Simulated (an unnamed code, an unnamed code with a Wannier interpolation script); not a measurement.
## From a coarse GW mesh to bands everywhere: P2Ru (Pnnm)

Aim: the G0W0 bands of P2Ru (Pnnm) along the symmetry lines, with the gap off the mesh.

Method: LDA, Wannier functions and G0W0, plane waves, PAW, in the unnamed code.

This is a report of a sequence of runs, with most program output left out.

## Step 1: The starting structure

It takes space group Pnnm (No. 58, orthorhombic). Conventional cell: a = 5.117 Å, b = 5.891 Å, c = 2.871 Å, α = 90.00°, β = 90.00°, γ = 90.00°. Nearest to P lie 1 P at 2.23 Å and 3 Ru at 2.35 to 2.37 Å. Ru has 6 P at 2.35 to 2.37 Å nearest. Farther neighbours are not listed.

As a file:

```cif
data_structure
_symmetry_space_group_name_H-M 'Pnnm'
_symmetry_Int_Tables_number 58
_cell_length_a 5.1169
_cell_length_b 5.8915
_cell_length_c 2.8709
_cell_angle_alpha 90.000
_cell_angle_beta 90.000
_cell_angle_gamma 90.000
_cell_volume 86.55
loop_
_atom_site_label
_atom_site_type_symbol
_atom_site_symmetry_multiplicity
_atom_site_Wyckoff_symbol
_atom_site_fract_x
_atom_site_fract_y
_atom_site_fract_z
_atom_site_occupancy
P1 P 4 g 0.16170 0.37270 0.00000 1
Ru1 Ru 2 a 0.00000 0.00000 0.00000 1
```

The cell and positions come from the Crystallography Open Database and are kept as given unless a step says otherwise. The default PAW set here is soft_2. Its files were made with PBE.

## Step 2: LDA bands

Levels along a band path, at the cheap level, show where the edges lie and whether the meshes to come will hold them.

This step: DFT, LDA, plane waves, PAW.

Input file input.yaml:

```yaml
crystal:
  lattice:
    - [5.1169, 0.0, 0.0]
    - [0.0, 5.8915, 0.0]
    - [0.0, 0.0, 2.8709]
  atoms:
    - { symbol: P, position: [0.1617, 0.3727, 0.0] }
    - { symbol: P, position: [0.8383, 0.6273, 0.0] }
    - { symbol: P, position: [0.6617, 0.1273, 0.5] }
    - { symbol: P, position: [0.3383, 0.8727, 0.5] }
    - { symbol: Ru, position: [0.0, 0.0, 0.0] }
    - { symbol: Ru, position: [0.5, 0.5, 0.5] }
kpoints:
  mp_grid: { grid: [4, 4, 6] }
  band_path:
    path:
      - [[0.0, 0.0, 0.0], [0.5, 0.0, 0.0], [0.5, 0.5, 0.0], [0.0, 0.5, 0.0], [0.0, 0.0, 0.0], [0.0, 0.0, 0.5], [0.5, 0.0, 0.5], [0.5, 0.5, 0.5], [0.0, 0.5, 0.5], [0.0, 0.0, 0.5]]
      - [[0.5, 0.0, 0.0], [0.5, 0.0, 0.5]]
      - [[0.0, 0.5, 0.0], [0.0, 0.5, 0.5]]
      - [[0.5, 0.5, 0.0], [0.5, 0.5, 0.5]]
    npoints: 10
hamiltonian:
  xc: lda
scf:
  occupations: { method: fermi_dirac, width: 0.02 }
  n_extra_bands: 46
output:
  eigenvalues: true
  fatbands: true
  write_density: true
  write_potential: true
  elf: true
  volumetric_format: npy
```

The run is started by

```
> dft run input.yaml --threads 12 --pin off --max-ram 22118MiB --backend cpu --events-out ev --progress --plain --runs-dir out
```

Elapsed: 8.1 s, on 12 threads of Arm Neoverse N1, shared host; peak memory 0.88 GiB.

Numbers from this step:

```
filled bands         : 26
gap                  : 0.4534 eV
valence top at       : T
conduction bottom at : k = (0.000, 0.000, 0.250)
least direct gap     : 1.180 eV
```

The gap is indirect, with the least direct gap 0.73 eV higher.

Valence density in the ab plane at fractional z = 0.000, with atoms of P and Ru within 0.2 Å of it. It is the smooth field of the valence electrons, not physical close to the nuclei.

Values in units of 1e0 e/Å³, 16 rows by 14 columns, each cell a mean:
```
8.8 5.5 1.5 0.4 0.3 0.2 0.1 0.1 0.1 0.1 0.2 0.7 3.1 7.5
3.8 2.2 0.7 0.4 0.3 0.2 0.1 0.1 0.1 0.1 0.2 0.4 1.2 2.8
0.8 0.5 0.3 0.2 0.2 0.2 0.1 0.1 0.1 0.1 0.2 0.4 0.6 0.8
0.4 0.3 0.2 0.1 0.1 0.1 0.1 0.1 0.1 0.2 0.4 0.7 0.8 0.7
0.5 0.2 0.1 0.1 0.1 0.1 0.1 0.1 0.2 0.4 0.6 0.5 0.6 0.8
0.5 0.2 0.1 0.1 0.1 0.1 0.2 0.2 0.3 0.5 0.6 0.2 0.2 0.6
0.6 0.4 0.3 0.2 0.2 0.2 0.2 0.3 0.4 0.6 0.7 0.4 0.4 0.8
0.7 0.6 0.5 0.5 0.4 0.3 0.3 0.3 0.3 0.5 0.6 0.6 0.7 0.8
0.8 0.7 0.5 0.6 0.7 0.5 0.3 0.3 0.3 0.3 0.3 0.3 0.4 0.6
0.7 0.4 0.1 0.4 0.7 0.5 0.3 0.2 0.2 0.2 0.1 0.2 0.2 0.4
0.6 0.6 0.3 0.5 0.6 0.3 0.2 0.1 0.1 0.1 0.1 0.1 0.1 0.3
0.6 0.8 0.8 0.6 0.4 0.2 0.1 0.1 0.1 0.1 0.1 0.1 0.2 0.3
0.6 0.7 0.6 0.4 0.2 0.1 0.1 0.1 0.1 0.2 0.2 0.2 0.3 0.4
1.8 1.1 0.6 0.3 0.2 0.1 0.1 0.1 0.2 0.2 0.3 0.4 0.7 1.6
6.5 3.8 1.1 0.3 0.2 0.1 0.1 0.1 0.2 0.2 0.3 0.6 2.1 5.6
9.8 6.8 2.0 0.4 0.2 0.1 0.1 0.1 0.1 0.2 0.3 0.8 3.7 8.7
```
Columns run along a (5.1 Å), rows up along b (5.9 Å). Atoms in or near the plane, at fractional coordinates: P at (0.16, 0.37), P at (0.84, 0.63), Ru at (0.00, 0.00).

Electrostatic potential energy in the ab plane at fractional z = 0.000, with atoms of P and Ru within 0.2 Å of it. With pseudopotentials it is smooth inside the atoms' cores, unlike the true potential.

Values in eV, 16 rows by 14 columns, each cell a mean:
```
-60 -53 -12  11  15  16  16  17  17  17  15   5 -31 -60
-39 -19   5  13  15  15  15  17  17  17  16  11  -5 -31
  3   9  13  15  15  15  16  17  17  16  14  12   8   4
 12  15  16  17  16  16  17  17  16  13   6  -4  -5   5
  8  15  17  17  17  17  17  17  15   7 -17 -41 -41 -17
  3  14  16  17  17  17  17  16  14   2 -34 -58 -58 -35
  5  12  13  14  16  16  15  14  13   4 -26 -52 -53 -28
  7   2  -3   3  11  14  14  13  13  11  -2 -19 -20  -3
 -1 -30 -44 -31  -2  11  14  14  15  15  13   9   9   9
-13 -50 -59 -50 -15  10  15  16  16  17  17  16  15  11
 -8 -43 -55 -45 -11  11  16  17  17  17  17  17  16  12
  6 -13 -24 -14   4  14  17  17  17  17  17  17  17  14
  8   7   6   9  14  16  17  17  16  16  16  16  14  11
-16  -4   9  14  17  17  17  16  15  15  15  13   5 -10
-57 -41  -3  13  17  17  17  16  15  15  14   7 -20 -52
-60 -57 -17  11  16  17  17  17  16  16  14   2 -40 -60
```
Columns run along a (5.1 Å; values clipped at the 3rd and 97th percentile), rows up along b (5.9 Å). Atoms in or near the plane, at fractional coordinates: P at (0.16, 0.37), P at (0.84, 0.63), Ru at (0.00, 0.00).

## Step 3: Wannier functions (P:3p Ru:4d) on 8×8×12

Localised functions give a small Hamiltonian that interpolates between mesh points at no cost.

This step: maximally localised Wannier functions, LDA, plane waves, PAW.

input.yaml, the sections that differ from step 2:

```yaml
kpoints:
  mp_grid: { grid: [4, 4, 6] }
scf:
  occupations: { method: fixed }
  n_extra_bands: 46
output:
  wannier:
    kmesh: [8, 8, 12]
    projections: [{ species: P, l: p, shell: 3 }, { species: Ru, l: d, shell: 4 }]
    minimise: true
    write_hr: true
    seedname: w
    conv_tol: 1.0e-07
    max_iter: 4000
    disentanglement:
      window: [6.7, 21.63]
      frozen_window: [6.7, 17.12]
      conv_tol: 1.0e-08
# crystal, hamiltonian: as in step 2
```

Elapsed: 37 s, on 12 threads; peak memory 2.1 GiB.

This step gave:

| Property | Result |
| --- | --- |
| gauge-invariant spread | 48.20 Å² |
| diagonal spread | 0.05109 Å² |
| off-diagonal spread | 4.514 Å² |
| total spread | 52.77 Å² |
| least projectability | 0.2560 |
| localisation steps | 16 |
| disentanglement steps | 88 |
| r.m.s. interpolation error | 6.95e-4 eV |
| r.m.s. error near the gap | 8.39e-4 eV |

Near the gap the model misses directly solved bands by 0.8 meV r.m.s. and by 6 meV at most in the window tested. This tests the starting bands, not the corrections carried with them.

Wannier functions, by row:

| function | x (Å) | y (Å) | z (Å) | spread (Å²) | nearest atom | distance (Å) |
| --- | --- | --- | --- | --- | --- | --- |
| 1 | 0.8 | 2.221 | 0 | 2.548 | P1 | 0.037 |
| 2 | 0.768 | 2.22 | 0 | 3.249 | P1 | 0.064 |
| 3 | 0.865 | 2.137 | 0 | 3.063 | P1 | 0.069 |
| 4 | 4.317 | 3.67 | 0 | 2.548 | P2 | 0.037 |
| 5 | 4.349 | 3.671 | 0 | 3.249 | P2 | 0.064 |
| 6 | 4.252 | 3.754 | 0 | 3.063 | P2 | 0.069 |
| 7 | 3.359 | 0.725 | 1.435 | 2.548 | P3 | 0.037 |
| 8 | 3.326 | 0.726 | 1.435 | 3.249 | P3 | 0.064 |
| 9 | 3.423 | 0.809 | 1.435 | 3.063 | P3 | 0.069 |
| 10 | 1.758 | 5.167 | 1.435 | 2.548 | P4 | 0.037 |
| 11 | 1.791 | 5.166 | 1.435 | 3.249 | P4 | 0.064 |
| 12 | 1.694 | 5.083 | 1.435 | 3.063 | P4 | 0.069 |
| 13 | 0 | 0 | 0 | 1.28 | Ru5 | 0 |
| 14 | 0 | 0 | 0 | 2.373 | Ru5 | 0 |
| 15 | 0 | 0 | 0 | 1.268 | Ru5 | 0 |
| 16 | 0 | 0 | 0 | 1.35 | Ru5 | 0 |
| 17 | 0 | 0 | 0 | 2.393 | Ru5 | 0 |
| 18 | 2.558 | 2.946 | 1.435 | 1.28 | Ru6 | 0 |
| 19 | 2.558 | 2.946 | 1.435 | 2.373 | Ru6 | 0 |
| 20 | 2.558 | 2.946 | 1.435 | 1.268 | Ru6 | 0 |
| 21 | 2.558 | 2.946 | 1.435 | 1.35 | Ru6 | 0 |
| 22 | 2.558 | 2.946 | 1.435 | 2.393 | Ru6 | 0 |

Frozen up to 3.45 eV; above it the model need not follow the bands. Electronic bands along the path, in eV, zero at the valence-band top:

| point | band 23 | band 24 | band 25 | band 26 | band 27 | band 28 | band 29 | band 30 |
| --- | --- | --- | --- | --- | --- | --- | --- | --- |
| Γ | -1.22 | -0.84 | -0.54 | -0.28 | 1.56 | 3.07 | 3.45 | 3.96 |
| halfway | -1.01 | -0.87 | -0.60 | -0.36 | 2.28 | 3.11 | 3.61 | 4.32 |
| X | -1.05 | -1.05 | -0.53 | -0.53 | 3.81 | 3.81 | 3.86 | 3.86 |
| halfway | -1.04 | -1.04 | -0.47 | -0.47 | 3.23 | 3.23 | 3.95 | 3.95 |
| S | -0.50 | -0.50 | -0.41 | -0.41 | 2.62 | 2.62 | 4.10 | 4.10 |
| halfway | -0.99 | -0.99 | -0.50 | -0.50 | 2.92 | 2.92 | 3.19 | 3.19 |
| Y | -0.63 | -0.63 | -0.62 | -0.62 | 2.76 | 2.76 | 3.06 | 3.06 |
| halfway | -1.14 | -0.83 | -0.60 | -0.46 | 2.00 | 3.10 | 3.23 | 3.57 |
| Γ | -1.22 | -0.84 | -0.54 | -0.28 | 1.56 | 3.07 | 3.45 | 3.96 |
| halfway | -1.38 | -1.32 | -1.06 | -0.88 | 0.45 | 0.80 | 3.11 | 3.18 |
| Z | -1.09 | -1.09 | -0.91 | -0.91 | 1.15 | 1.15 | 3.02 | 3.02 |
| halfway | -1.66 | -1.66 | -1.11 | -1.11 | 1.68 | 1.68 | 3.05 | 3.05 |
| U | -2.08 | -2.08 | -1.25 | -1.25 | 2.04 | 2.04 | 3.31 | 3.31 |
| halfway | -1.59 | -1.59 | -0.73 | -0.73 | 1.83 | 1.83 | 2.93 | 2.93 |
| R | -1.54 | -1.54 | -0.29 | -0.29 | 1.54 | 1.54 | 2.70 | 2.70 |
| halfway | -1.57 | -1.57 | -0.53 | -0.53 | 1.42 | 1.42 | 2.65 | 2.65 |
| T | -1.96 | -1.96 | 0.00 | 0.00 | 1.33 | 1.33 | 1.92 | 1.92 |
| halfway | -1.36 | -1.36 | -1.05 | -1.05 | 1.26 | 1.26 | 2.62 | 2.62 |
| Z | -1.09 | -1.09 | -0.91 | -0.91 | 1.15 | 1.15 | 3.02 | 3.02 |
| jump to X | -1.05 | -1.05 | -0.53 | -0.53 | 3.81 | 3.81 | 3.86 | 3.86 |
| halfway | -1.55 | -1.55 | -1.22 | -1.22 | 1.85 | 1.85 | 2.90 | 2.90 |
| U | -2.08 | -2.08 | -1.25 | -1.25 | 2.04 | 2.04 | 3.31 | 3.31 |
| jump to Y | -0.63 | -0.63 | -0.62 | -0.62 | 2.76 | 2.76 | 3.06 | 3.06 |
| halfway | -1.47 | -1.47 | -0.25 | -0.25 | 1.10 | 1.10 | 3.35 | 3.35 |
| T | -1.96 | -1.96 | 0.00 | 0.00 | 1.33 | 1.33 | 1.92 | 1.92 |
| jump to S | -0.50 | -0.50 | -0.41 | -0.41 | 2.62 | 2.62 | 4.10 | 4.10 |

The same for Kohn-Sham, solved directly:

| point | band 23 | band 24 | band 25 | band 26 | band 27 | band 28 | band 29 | band 30 |
| --- | --- | --- | --- | --- | --- | --- | --- | --- |
| Γ | -1.22 | -0.84 | -0.54 | -0.28 | 1.56 | 3.07 | 3.45 | 3.95 |
| X | -1.05 | -1.05 | -0.53 | -0.53 | 3.81 | 3.81 | 3.86 | 3.86 |
| S | -0.50 | -0.50 | -0.41 | -0.41 | 2.62 | 2.62 | 4.10 | 4.10 |
| Y | -0.63 | -0.63 | -0.62 | -0.62 | 2.76 | 2.76 | 3.06 | 3.06 |
| Γ | -1.22 | -0.84 | -0.54 | -0.28 | 1.56 | 3.07 | 3.45 | 3.95 |
| Z | -1.09 | -1.09 | -0.91 | -0.91 | 1.15 | 1.15 | 3.02 | 3.02 |
| U | -2.08 | -2.08 | -1.25 | -1.25 | 2.04 | 2.04 | 3.31 | 3.31 |
| R | -1.54 | -1.54 | -0.29 | -0.29 | 1.54 | 1.54 | 2.70 | 2.70 |
| T | -1.96 | -1.96 | 0.00 | 0.00 | 1.33 | 1.33 | 1.92 | 1.92 |
| Z | -1.09 | -1.09 | -0.91 | -0.91 | 1.15 | 1.15 | 3.02 | 3.02 |
| X | -1.05 | -1.05 | -0.53 | -0.53 | 3.81 | 3.81 | 3.86 | 3.86 |
| U | -2.08 | -2.08 | -1.25 | -1.25 | 2.04 | 2.04 | 3.31 | 3.31 |
| Y | -0.63 | -0.63 | -0.62 | -0.62 | 2.76 | 2.76 | 3.06 | 3.06 |
| T | -1.96 | -1.96 | 0.00 | 0.00 | 1.33 | 1.33 | 1.92 | 1.92 |

## Step 4: G0W0 at every point of the mesh: 4×4×6 mesh, 361 empty bands, screening to 150 eV

Now the one-shot GW correction: screening in the RPA, then the self-energy of the levels asked for.

This step: G0W0 on LDA, plane waves, PAW.

input.yaml, the sections that differ from step 3:

```yaml
scf:
  occupations: { method: fixed }
gw:
  n_empty_bands: 361
  ecut_chi: 150.0
  qp_bands: [v14, c6]
  screening: { model: contour_deformation }
# crystal, kpoints, hamiltonian: as in step 3
# output: removed
```

Wall time 23 min (12 threads); peak memory 3.2 GiB.

This step gave:

* bands summed: 387
* RPA ε∞ on this mesh (eigenvalues): 17.23, 21.32, 22.17
* plane waves in the screening matrix: 369
* q-points in the mesh: 96
* G0W0 gap on the mesh: 0.8804 eV
* k of the valence top: 0, 0, 0
* k of the conduction bottom: 0, 0, 0.1667
* starting gap on the mesh: 0.5416 eV
* Z at the valence top: 0.7210
* Z at the conduction bottom: 0.7531
* least direct G0W0 gap on the computed points: 1.351 eV

The gap on the mesh goes from 0.54 eV to 0.88 eV, a correction of +0.34 eV, though a band edge has moved to another state. The start differs from the 0.45 eV found before because this mesh misses an edge.

## Step 5: Interpolating the corrections

A script adds the corrections, carried to the Wannier functions and back, to the LDA levels, along the path and on a 9×9×18 mesh.

| Item | Value |
| --- | --- |
| G0W0 gap over the zone | 0.8423 eV |
| valence top at | Γ |
| starting gap over the zone | 0.4409 eV |
| least direct G0W0 gap | 1.228 eV |
| G0W0 gap on the mesh | 0.8804 eV |
| valence width, start | 6.815 eV |
| valence width, G0W0 | 6.891 eV |
| gap by a rigid shift | 0.7797 eV |

Levels solved directly plus the interpolated quasiparticle correction. Limits: finite bands, cutoff and mesh; no spin polarisation; d states lean on the start; no spin-orbit coupling. The quasiparticle bands at the labelled points (eV, zero at the valence-band top of each set):

| point | band 23 | band 24 | band 25 | band 26 | band 27 |
| --- | --- | --- | --- | --- | --- |
| Γ | -1.03 | -0.60 | -0.28 | 0.00 | 1.70 |
| halfway | -1.04 | -0.77 | -0.36 | -0.10 | 2.49 |
| X | -1.14 | -1.14 | -0.29 | -0.29 | 4.18 |
| halfway | -1.21 | -1.21 | -0.21 | -0.21 | 3.66 |
| S | -0.75 | -0.75 | -0.13 | -0.13 | 3.18 |
| halfway | -1.00 | -1.00 | -0.25 | -0.25 | 3.41 |
| Y | -0.64 | -0.64 | -0.41 | -0.41 | 3.01 |
| halfway | -1.10 | -0.65 | -0.36 | -0.22 | 2.20 |
| Γ | -1.03 | -0.60 | -0.28 | 0.00 | 1.70 |
| halfway | -1.16 | -1.12 | -0.96 | -0.82 | 0.91 |
| Z | -1.11 | -1.11 | -0.86 | -0.86 | 1.70 |
| halfway | -1.70 | -1.70 | -1.06 | -1.06 | 2.25 |
| U | -1.89 | -1.89 | -1.04 | -1.04 | 2.63 |
| halfway | -1.42 | -1.42 | -0.77 | -0.77 | 2.42 |
| R | -1.38 | -1.38 | -0.45 | -0.45 | 2.13 |
| halfway | -1.44 | -1.44 | -0.70 | -0.70 | 2.00 |
| T | -1.79 | -1.79 | -0.24 | -0.24 | 1.92 |
| halfway | -1.35 | -1.35 | -1.06 | -1.06 | 1.82 |
| Z | -1.11 | -1.11 | -0.86 | -0.86 | 1.70 |
| jump to X | -1.14 | -1.14 | -0.29 | -0.29 | 4.18 |
| halfway | -1.43 | -1.43 | -1.17 | -1.17 | 2.24 |
| U | -1.89 | -1.89 | -1.04 | -1.04 | 2.63 |
| jump to Y | -0.64 | -0.64 | -0.41 | -0.41 | 3.01 |
| halfway | -1.40 | -1.40 | -0.26 | -0.26 | 1.50 |
| T | -1.79 | -1.79 | -0.24 | -0.24 | 1.92 |
| jump to S | -0.75 | -0.75 | -0.13 | -0.13 | 3.18 |

The same for LDA:

| point | band 23 | band 24 | band 25 | band 26 | band 27 |
| --- | --- | --- | --- | --- | --- |
| Γ | -1.22 | -0.84 | -0.54 | -0.28 | 1.56 |
| X | -1.05 | -1.05 | -0.53 | -0.53 | 3.81 |
| S | -0.50 | -0.50 | -0.41 | -0.41 | 2.62 |
| Y | -0.63 | -0.63 | -0.62 | -0.62 | 2.76 |
| Γ | -1.22 | -0.84 | -0.54 | -0.28 | 1.56 |
| Z | -1.09 | -1.09 | -0.91 | -0.91 | 1.15 |
| U | -2.08 | -2.08 | -1.25 | -1.25 | 2.04 |
| R | -1.54 | -1.54 | -0.29 | -0.29 | 1.54 |
| T | -1.96 | -1.96 | 0.00 | 0.00 | 1.33 |
| Z | -1.09 | -1.09 | -0.91 | -0.91 | 1.15 |
| X | -1.05 | -1.05 | -0.53 | -0.53 | 3.81 |
| U | -2.08 | -2.08 | -1.25 | -1.25 | 2.04 |
| Y | -0.63 | -0.63 | -0.62 | -0.62 | 2.76 |
| T | -1.96 | -1.96 | 0.00 | 0.00 | 1.33 |

(Part 1 of 2 ends here.)

[Paths, hosts, dates, memory and timing lines, banners, echoed tables and standing remarks are left out of the program output.]

[Logs are printed without paths, hosts, clocks, repeated set-up lines and the standing remarks that a program may print on its own settings, such as how far it seeks lower states.]

[Runs of the session that timed out or met a known fault of the program may be left out.]

[Hosts, paths, dates, database ids (printed as entryN), source tags and the programs' standing remarks are cut or masked in the printed files.]
